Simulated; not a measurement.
**Do the potentials matter for GW? SrLi2SnS4 (I-42m) at Γ**

Wanted: the error that frozen cores and pseudisation leave in GW for SrLi2SnS4 (I-42m).

Method: G0W0 on PBE, plane waves, several kinds of atomic data.

## 1. The structure

It takes space group I-42m (No. 121, tetragonal). Conventional cell: a = 6.659 Å, b = 6.659 Å, c = 7.918 Å, α = 90.00°, β = 90.00°, γ = 90.00°. Nearest to Li lie 4 S at 2.47 Å. Sr has 8 S at 3.08 to 3.25 Å nearest. Nearest to Sn lie 4 S at 2.37 Å. S has 1 Sn at 2.37 Å and 2 Li at 2.47 Å and 2 Sr at 3.08 to 3.25 Å nearest. Farther neighbours and most contacts between anions are not listed.

The cell and positions come from the Crystallography Open Database and are kept as given unless a step says otherwise.

## 2. PAW set soft_1 data

G0W0 replaces the xc potential by the self-energy, built once from these orbitals. Only a window of levels is corrected, while the sums run over the empty bands that the input names. This step takes PAW set soft_1 files.

This step: G0W0 on PBE, plane waves, PAW; PAW set soft_1.

Contents of input.yaml:

```yaml
crystal:
  lattice:
    - [-3.3295, 3.3295, 3.959]
    - [3.3295, -3.3295, 3.959]
    - [3.3295, 3.3295, -3.959]
  atoms:
    - { symbol: Li, position: [0.25, 0.75, 0.5] }
    - { symbol: Li, position: [0.75, 0.25, 0.5] }
    - { symbol: Sr, position: [0.5, 0.5, 0.0] }
    - { symbol: Sn, position: [0.0, 0.0, 0.0] }
    - { symbol: S, position: [0.03526, 0.03526, 0.4132] }
    - { symbol: S, position: [0.96474, 0.37794, 0.0] }
    - { symbol: S, position: [0.62206, 0.62206, 0.5868] }
    - { symbol: S, position: [0.37794, 0.96474, 0.0] }
kpoints:
  mp_grid: { grid: [2, 2, 2] }
hamiltonian:
  xc: pbe
  pseudopotentials: { kind: paw, paw: { folder: soft_1 } }
scf:
  occupations: { method: fixed }
gw:
  n_empty_bands: 732
  ecut_chi: 150.0
  qp_bands: [v6, c3]
  qp_kpoints: [[0, 0, 0]]
  screening: { model: contour_deformation }
```

On the command line:

```console
$ dft run input.yaml --threads 3 --pin off --max-ram 92160MiB --backend cuda --events-out ev --progress --plain --runs-dir out --devices 1 --max-vram 13GiB
```

Numbers of over 12 decimals in the logs are rounded to 6 here.

Output:

```text
GPUs: using 1 of 1 available (devices: 1).
Engine: dft, x86_64-unknown-linux-gnu
Pseudopotentials: kind: paw
Pseudopotential: Li, paw, valence charge 3, recommended cutoff 420 eV (normal), soft_1/Li.paw
Pseudopotential: Sr, paw, valence charge 10, recommended cutoff 420 eV (normal), soft_1/Sr.paw
Pseudopotential: Sn, paw, valence charge 14, recommended cutoff 420 eV (normal), soft_1/Sn.paw
Pseudopotential: S, paw, valence charge 6, recommended cutoff 420 eV (normal), soft_1/S.paw
Functional definition: PBE
  parameter kappa = 0.804
  parameter beta = 0.066725
  exchange = pbe_x(kappa = kappa, mu = beta*pi^2/3)
  correlation = pbe_c(beta = beta)
concurrent solve slots: 2 of 3 are kept, ahead of what memory takes: no pass of the eigensolver takes more rounds on 2
device memory: the entry about to start is reckoned to put 1.9 GiB on a device that reports 40.1 GiB free (of which the cap on the GPU budget leaves the run 13.0 GiB)
GPU FFT provider: cuFFT
GPU libraries: cuBLAS 13.8.2, cuFFT 12.4.0, cuSOLVER 12.3.4
Crystal: 8 atoms, lattice volume = 175.551 Å³
Basis set: ecut = 420 eV, 3445 PW (Γ)
Bands: 35, of which v1, the nominal top of the filled ones, is band 27 counted from 1 (26 counted from 0)
Symmetry: 8 space group operations
Space group: I-42m (ITA 121), of the structure as read, at distance tolerance 5.6e-5 Å
k-points: 4 of 8
Non-local potential: Li, projectors of the file, l = 0: 3, l = 1: 2, l = 2: 1
Non-local potential: Sr, projectors of the file, l = 0: 3, l = 1: 2, l = 2: 2
Non-local potential: Sn, projectors of the file, l = 0: 2, l = 1: 2, l = 2: 2, l = 3: 1
Non-local potential: S, projectors of the file, l = 0: 2, l = 1: 2, l = 2: 1
PAW form: soft (Blöchl's): semilocal exchange-correlation on the pseudo side does not see the compensation charge
PAW one-centre angular grid: Li, 110 points (default); XC on 96 Gauss nodes
PAW one-centre angular grid: Sr, 110 points (default); XC on 64 Gauss nodes
PAW one-centre angular grid: Sn, 590 points (default); XC on 64 Gauss nodes
PAW one-centre angular grid: S, 110 points (default); XC on 64 Gauss nodes
Initial density: superposition of atomic densities (chi_scale 0.1, normalization cell, long waves kept (reshape's long-wave potential 0.00 eV rms))
Initial wavefunctions: pseudopotential atomic-orbital guess
GPU buffer pool allocated for 91125 grid points (all kernels)
GPU transforms: local potential and band sums: pruned to the plane-wave sphere, on 45×45×45
Functional: x = pbe(κ = 0.804, μ = 0.219515), c = pbe(β = 0.066725)
SCF iter   1: F=—  HF=-13597.400112 eV  |F-HF|=—  |Δ(HF+E_count)|=         —  Δρ=3.43e-2  dr2=4.08e0  ethr=3.10e-3  ⟨swp⟩=6.8  Hψ=655  notcnv=0  defer=22
preconditioner: auto → Resta (q_TF=auto, 2.242 Å⁻¹)  ε∞=3.0  [insulator: Δε(μ)=2.942 eV  Ē_g=13.862 eV  n_scr=26 (ndim 8)  ℏωp=19.4 eV  f_vac=0.000  ε∞_Penn≈3.0]
SCF iter   2: F=—  HF=-13596.242288 eV  |F-HF|=—  |Δ(HF+E_count)|=    1.16e0  Δρ=1.80e-2  dr2=8.95e-1  ethr=3.10e-3  ⟨swp⟩=3.8  Hψ=298  notcnv=0  defer=19
SCF iter   3: F=—  HF=-13596.011842 eV  |F-HF|=—  |Δ(HF+E_count)|=   2.30e-1  Δρ=4.08e-3  dr2=3.77e-2  ethr=1.66e-3  ⟨swp⟩=3.8  Hψ=240  notcnv=0  defer=22
SCF iter   4: F=—  HF=-13596.022696 eV  |F-HF|=—  |Δ(HF+E_count)|=   1.09e-2  Δρ=1.20e-3  dr2=3.94e-3  ethr=6.98e-5  ⟨swp⟩=3.2  Hψ=295  notcnv=0  defer=23
SCF iter   5: F=—  HF=-13596.024683 eV  |F-HF|=—  |Δ(HF+E_count)|=   1.99e-3  Δρ=3.28e-4  dr2=2.79e-4  ethr=7.29e-6  ⟨swp⟩=3.0  Hψ=241  notcnv=0  defer=23
SCF iter   6: F=—  HF=-13596.025038 eV  |F-HF|=—  |Δ(HF+E_count)|=   3.55e-4  Δρ=8.13e-5  dr2=1.85e-5  ethr=5.16e-7  ⟨swp⟩=2.5  Hψ=236  notcnv=0  defer=23
SCF iter   7: F=—  HF=-13596.025063 eV  |F-HF|=—  |Δ(HF+E_count)|=   2.58e-5  Δρ=1.88e-5  dr2=1.14e-6  ethr=3.42e-8  ⟨swp⟩=2.5  Hψ=218  notcnv=0  defer=23
SCF iter   8: F=-13596.025065 eV  HF=-13596.025065 eV  |F-HF|=2.88e-8  |Δ(HF+E_count)|=   1.99e-6  Δρ=4.21e-6  dr2=4.43e-8  ethr=1.85e-10  ⟨swp⟩=17.0  Hψ=834  notcnv=0
SCF 1 converged in 8 iterations: F = -13596.025065 eV  dr2 = 4.43e-8
[...]
concurrent solve slots: 2 of 3 are kept, ahead of what memory takes: no pass of the eigensolver takes more rounds on 2
device memory: the entry about to start is reckoned to put 2.4 GiB on a device that reports 43.3 GiB free (of which the cap on the GPU budget leaves the run 13.0 GiB)
NSCF: frozen V_eff on 4 k-points
[...]
concurrent solve slots: 2 of 3 are kept, ahead of what memory takes: no pass of the eigensolver takes more rounds on 2
device memory: the entry about to start is reckoned to put 4.2 GiB on a device that reports 43.3 GiB free (of which the cap on the GPU budget leaves the run 13.0 GiB)
NSCF: frozen V_eff on 4 k-points
G₀W₀ screening: q 1/4
[... further progress lines ...]
device memory: the entry about to start is reckoned to put 0.8 GiB on a device that reports 36.0 GiB free (of which the cap on the GPU budget leaves the run 13.0 GiB)
NSCF: frozen V_eff on 1 k-points
device memory: the entry about to start is reckoned to put 0.8 GiB on a device that reports 36.0 GiB free (of which the cap on the GPU budget leaves the run 13.0 GiB)
NSCF: frozen V_eff on 1 k-points
device memory: the entry about to start is reckoned to put 0.8 GiB on a device that reports 36.0 GiB free (of which the cap on the GPU budget leaves the run 13.0 GiB)
NSCF: frozen V_eff on 1 k-points
SCF converged after 8 iterations
Free energy (F): -13596.025065 eV
Harris-Foulkes:  -13596.025065 eV  (|F-HF|=2.88e-8)
Internal energy: -13596.025065 eV  (E = F + TS)
E sigma→0 (E₀):  -13596.025065 eV
Fermi energy:    5.062686 eV
--- Per-component energies (eV) ---
  E_band       = -420.815437
  E_kinetic    = 860.307918
  E_local      = -2962.220810  (includes V_loc(G=0)·N_el)
  E_nonlocal   = 476.756885
  E_hartree    = 1120.118659
  E_xc         = -677.272590
  E_vxc        = -593.159147  (∫ρ·V_xc dr)
  E_paw        = -9544.300984  (= ΣΔE_a)
  E_vpaw       = -442.739750  (= ΣTr[D̂ρ^β])
  E_aug_tail   = 0.000802  (compensation charges beyond the density's cutoff)
  E_ewald      = -2869.414945
  E_smearing   = -0.000000  (= −TS)
  E_closure    = 0.000000  (closes the sum)
  Σ components = -13596.025065   (vs F -13596.025065, Δ=0.00e0)
--- Band table (eV) ---
  k-point 0: bands = [... 23 lower, 4.0897, 4.6055, 4.6887, 4.6887, 7.7646, 8.9965, 9.7439, 10.1349, ... 4 higher]
  k-point 1: bands = [... 23 lower, 3.7751, 3.9864, 4.0229, 4.5525, 8.2341, 9.4070, 9.7159, 9.8666, ... 4 higher]
  k-point 2: bands = [... 23 lower, 3.8449, 4.1700, 4.4020, 4.5839, 8.1128, 8.8863, 9.9047, 10.0475, ... 4 higher]
  k-point 3: bands = [... 23 lower, 3.3225, 4.5855, 4.5855, 5.0627, 7.7428, 9.2347, 9.2347, 9.5733, ... 4 higher]
--- G₀W₀: contour deformation, 6 samples at zero and on the imaginary axis and 1 off it, 8 q-points, 732 empty bands' worth ---
  eigenvalues of the whole cell's RPA ε∞ on this k-mesh (on a slab, of 1 + 4πα/V) = 4.6759, 4.8146, 4.8146; static W/v taken at q = 0 is 0.209734
  bands read: the sum over 759 bands ends inside a degenerate multiplet in 1 slot, whose members it reads at an even weight; the widest, k=3: bands 759 to 760 (counted from 1) at 1/2 each
    ik  band        ε_KS         Σx   Σc(E_QP)       V_xc       Z   E_QP_lin       E_QP  E_QP is
     0    22      3.3530   -17.2511     2.7098   -13.4515  0.7377     2.2322     2.2633  root
     0    23      4.0777   -17.2418     2.2858   -13.9305  0.7489     3.0307     3.0522  root
     0    24      4.0897   -16.5153     2.2631   -13.1990  0.7515     3.0125     3.0365  root
     0    25      4.6055   -18.0756     2.1167   -14.9896  0.7526     3.6196     3.6362  root
     0    26      4.6887   -18.2881     2.0737   -15.2520  0.7538     3.7102     3.7264  root
     0    27      4.6887   -18.2881     2.0737   -15.2520  0.7538     3.7102     3.7264  root
     0    28      7.7646    -9.3487    -4.0273   -13.7940  0.7836     8.1849     8.1827  root
     0    29      8.9965    -5.6324    -3.9003    -9.8609  0.7966     9.3263     9.3248  root
     0    30      9.7439    -6.3415    -4.0504   -10.7015  0.7848    10.0551    10.0535  root
```

It took 11 s on 1 × NVIDIA H100 80GB HBM3 (shared by 6 runs) with 3 threads of AMD EPYC 7R13 (Zen 3), shared host; peak memory 1.5 GiB; 16 s of CPU time.

This step gave:

```yaml
bands_summed: 759
rpa_eps_infinity_on_this_mesh_eigenvalues: 4.676, 4.815, 4.815
plane_waves_in_the_screening_matrix: 739
q_points_in_the_mesh: 8
least_direct_g0w0_gap_on_the_computed_points: 4.456 eV
```

## 3. Hard PAW data

This step: G0W0 on PBE, plane waves, PAW.

input.yaml, as its differences from that of step 2:

```diff
@@ -18,3 +18,3 @@
   xc: pbe
-  pseudopotentials: { kind: paw, paw: { folder: soft_1 } }
+  pseudopotentials: { kind: paw, source: dft }
 scf:
```

Output:

```text
GPUs: using 1 of 1 available (devices: 1).
[...]
GPU FFT provider: cuFFT
GPU libraries: cuBLAS 13.8.2, cuFFT 12.4.0, cuSOLVER 12.3.4
Crystal: 8 atoms, lattice volume = 175.551 Å³
Basis set: ecut = 780 eV, 8647 PW (Γ)
Bands: 39, of which v1, the nominal top of the filled ones, is band 31 counted from 1 (30 counted from 0)
[... 1 set-up line left out ...]
[...]
k-points: 4 of 8
[...]
GPU buffer pool allocated for 262144 grid points (all kernels)
[...]
SCF iter   1: F=—  HF=-17298.533223 eV  |F-HF|=—  |Δ(HF+E_count)|=         —  Δρ=3.58e-2  dr2=3.40e0  ethr=3.10e-3  ⟨swp⟩=5.8  Hψ=603  notcnv=0  defer=18
[...]
SCF iter   9: F=-17297.376140 eV  HF=-17297.376140 eV  |F-HF|=1.24e-8  |Δ(HF+E_count)|=   9.82e-8  Δρ=2.84e-6  dr2=2.08e-8  ethr=1.61e-10  ⟨swp⟩=15.2  Hψ=828  notcnv=0
SCF 1 converged in 9 iterations: F = -17297.376140 eV  dr2 = 2.08e-8
[...]
NSCF: frozen V_eff on 4 k-points
[...]
G₀W₀ screening: q 1/4
[... further progress lines ...]
[...]
SCF converged after 9 iterations
Free energy (F): -17297.376140 eV
[...]
Internal energy: -17297.376140 eV  (E = F + TS)
E sigma→0 (E₀):  -17297.376140 eV
Fermi energy:    5.379326 eV
[...]
--- Band table (eV) ---
  k-point 0: bands = [... 27 lower, 4.4058, 4.9217, 5.0048, 5.0048, 8.0812, 9.3126, 10.0587, 10.4512, ... 4 higher]
  k-point 1: bands = [... 27 lower, 4.0915, 4.3028, 4.3397, 4.8689, 8.5516, 9.7231, 10.0292, 10.1834, ... 4 higher]
  k-point 2: bands = [... 27 lower, 4.1618, 4.4861, 4.7185, 4.9001, 8.4302, 9.2026, 10.2198, 10.3636, ... 4 higher]
  k-point 3: bands = [... 27 lower, 3.6382, 4.9024, 4.9024, 5.3793, 8.0599, 9.5513, 9.5513, 9.8903, ... 4 higher]
[...]
0    26      3.6697   -17.2485     2.7153   -13.4505  0.7378     2.5570     2.5870  root
     0    27      4.3943   -17.2387     2.2976   -13.9276  0.7490     3.3601     3.3808  root
     0    28      4.4058   -16.5113     2.2716   -13.1962  0.7516     3.3392     3.3623  root
     0    29      4.9217   -18.0767     2.1292   -14.9912  0.7527     3.9495     3.9655  root
     0    30      5.0048   -18.2892     2.0868   -15.2537  0.7539     4.0407     4.0562  root
     0    31      5.0048   -18.2892     2.0868   -15.2537  0.7539     4.0407     4.0562  root
     0    32      8.0812    -9.3632    -4.0125   -13.8083  0.7836     8.5161     8.5138  root
     0    33      9.3126    -5.6376    -3.8892    -9.8667  0.7967     9.6542     9.6526  root
     0    34     10.0587    -6.3513    -4.0430   -10.7126  0.7850    10.3786    10.3770  root
```

Elapsed: 18 s, on 1 × NVIDIA H100 80GB HBM3 (shared by 6 runs) with 3 threads; peak memory 2 GiB; 26 s of CPU time.

This step gave:

| Quantity | Value |
| --- | --- |
| bands summed | 763 |
| RPA ε∞ on this mesh (eigenvalues) | 4.676, 4.815, 4.815 |
| plane waves in the screening matrix | 739 |
| q-points in the mesh | 8 |
| least direct G0W0 gap on the computed points | 4.458 eV |

## 4. Norm-conserving data

This step: G0W0 on PBE, plane waves, norm-conserving pseudopotentials.

input.yaml, as its differences from that of step 3:

```diff
@@ -18,3 +18,3 @@
   xc: pbe
-  pseudopotentials: { kind: paw, source: dft }
+  pseudopotentials: { kind: nc }
 scf:
```

Output:

```text
GPUs: using 1 of 1 available (devices: 1).
[...]
GPU FFT provider: cuFFT
GPU libraries: cuBLAS 13.8.2, cuFFT 12.4.0, cuSOLVER 12.3.4
Crystal: 8 atoms, lattice volume = 175.551 Å³
Basis set: ecut = 1034.032677 eV, 13293 PW (Γ)
Bands: 35, of which v1, the nominal top of the filled ones, is band 27 counted from 1 (26 counted from 0)
[... 1 set-up line left out ...]
[...]
k-points: 4 of 8
[...]
0    25      4.6287   -18.0680     2.1259   -14.9895  0.7527     3.6602     3.6762  root
     0    26      4.7117   -18.2792     2.0823   -15.2507  0.7539     3.7500     3.7656  root
     0    27      4.7117   -18.2792     2.0823   -15.2507  0.7539     3.7500     3.7656  root
     0    28      7.7861    -9.3836    -4.0114   -13.8373  0.7837     8.2308     8.2284  root
     0    29      9.0234    -5.5773    -3.8915    -9.8143  0.7967     9.3707     9.3690  root
     0    30      9.7659    -6.3480    -4.0441   -10.7153  0.7849    10.0909    10.0891  root
[key lines of the parts left out:]
SCF converged after 8 iterations
Free energy (F): -4740.808514 eV
Fermi energy:    5.088859 eV
```

Run time: 18 s. Hardware: 1 × NVIDIA H100 80GB HBM3 (shared by 6 runs) with 3 threads; peak memory 2.3 GiB; 23 s of CPU time.

This step gave:

* bands summed: 759
* RPA ε∞ on this mesh (eigenvalues): 4.672, 4.811, 4.811
* plane waves in the screening matrix: 739
* least direct G0W0 gap on the computed points: 4.463 eV

## 5. All-electron data

This step: G0W0 on PBE, plane waves, all-electron datasets made for the crystal.

input.yaml, as its differences from that of step 4:

```diff
@@ -18,3 +18,3 @@
   xc: pbe
-  pseudopotentials: { kind: nc }
+  pseudopotentials: { kind: all_electron }
 scf:
```

Output:

```text
GPUs: using 1 of 1 available (devices: 1).
[...]
GPU FFT provider: cuFFT
GPU libraries: cuBLAS 13.8.2, cuFFT 12.4.0, cuSOLVER 12.3.4
Crystal: 8 atoms, lattice volume = 175.551 Å³
Basis set: ecut = 2805 eV, 59275 PW (Γ), exchange–correlation on 216×216×216 points (8 copies of the dense FFT grid, shifted against one another)
Bands: 95, of which v1, the nominal top of the filled ones, is band 79 counted from 1 (78 counted from 0)
[...]
0    77      6.8455   -18.0820     2.1052   -14.9988  0.7535     5.8506     5.8676  root
     0    78      6.9289   -18.2949     2.0620   -15.2619  0.7547     5.9416     5.9581  root
     0    79      6.9289   -18.2949     2.0620   -15.2619  0.7547     5.9416     5.9581  root
     0    80     10.0090    -9.3537    -4.0382   -13.8053  0.7844    10.4245    10.4224  root
     0    81     11.2366    -5.6354    -3.8946    -9.8658  0.7972    11.5740    11.5725  root
     0    82     11.9814    -6.3493    -4.0561   -10.7130  0.7854    12.2905    12.2890  root
[key lines of the parts left out:]
SCF converged after 10 iterations
Free energy (F): -298478.478017 eV
Fermi energy:    7.303012 eV
```

It took 57 s on 1 × NVIDIA H100 80GB HBM3 (shared by 6 runs) with 3 threads; peak memory 7.8 GiB; 89 s of CPU time.

This step gave:

```
bands summed                                 : 811
RPA ε∞ on this mesh (eigenvalues)            : 4.674, 4.813, 4.813
plane waves in the screening matrix          : 739
least direct G0W0 gap on the computed points : 4.464 eV
```

## 6. The levels at Γ

PBE levels at Γ, in eV from the top filled level at Γ, which need not be the valence top:

```
band  PAW set soft_1  hard PAW  norm-conserving  all-electron
  v6          -1.336    -1.335           -1.332        -1.335
  v5          -0.611    -0.611           -0.608        -0.610
  v4          -0.599    -0.599           -0.596        -0.599
  v3          -0.083    -0.083           -0.083        -0.083
  v2           0.000     0.000            0.000         0.000
  v1           0.000     0.000            0.000         0.000
  c1           3.076     3.076            3.074         3.080
  c2           4.308     4.308            4.312         4.308
  c3           5.055     5.054            5.054         5.053
```

G0W0 levels at Γ, in eV from the top filled level at Γ, which need not be the valence top:

```
band  PAW set soft_1  hard PAW  norm-conserving  all-electron
  v6          -1.463    -1.469           -1.462        -1.464
  v5          -0.674    -0.675           -0.674        -0.672
  v4          -0.690    -0.694           -0.692        -0.689
  v3          -0.090    -0.091           -0.089        -0.090
  v2           0.000     0.000            0.000         0.000
  v1           0.000     0.000            0.000         0.000
  c1           4.456     4.458            4.463         4.464
  c2           5.598     5.596            5.603         5.614
  c3           6.327     6.321            6.324         6.331
```

Times are wall times on 1 × NVIDIA H100 80GB HBM3 (shared by 6 runs) with 3 threads of AMD EPYC 7R13 (Zen 3), shared host, good to a factor of about two.

```
           data  cutoff (eV)  plane waves  electrons  time  host memory (GiB)
 PAW set soft_1          420         3445       54.0  11 s                1.5
       hard PAW          780         8647       62.0  18 s                2.0
norm-conserving         1034        13293       54.0  18 s                2.3
   all-electron         2805        59275      158.0  57 s                7.8
```

## 7. Summary of results

```json
{"PAW set soft_1": "direct gap at Γ 4.46 eV (start 3.08 eV)", "hard PAW": "direct gap at Γ 4.46 eV (start 3.08 eV)", "norm-conserving": "direct gap at Γ 4.46 eV (start 3.07 eV)", "all-electron": "direct gap at Γ 4.46 eV (start 3.08 eV)", "settings": "2×2×2 mesh, 732 empty bands, screening to 150 eV"}
```

What this shows: Against the all-electron run, the direct G0W0 gap at Γ differs by −0.01 eV (PAW set soft_1), −0.01 eV (hard PAW) and −0.001 eV (norm-conserving), and the starting gap by −0.004, −0.004 and −0.01 eV. The largest difference in any level is −0.02 eV, for c2 on hard PAW data. All runs share mesh, empty bands and screening cutoff, which are modest; harder data converge more slowly in bands, so part of the differences is basis error. The many-body steps are scalar-relativistic: spin-orbit coupling is not in them.

[Paths, hosts, dates, memory and timing lines, banners, echoed tables and standing remarks are left out of the program output.]

[Logs are printed without paths, hosts, clocks, repeated set-up lines and the standing remarks that a program may print on its own settings, such as how far it seeks lower states.]

[Runs of the session that timed out or met a known fault of the program may be left out.]

[Cells called generated may have been cut or substituted from an entry of the Crystallography Open Database or the Materials Project.]

[Hosts, paths, dates, database ids (printed as entryN), source tags and the programs' standing remarks are cut or masked in the printed files.]
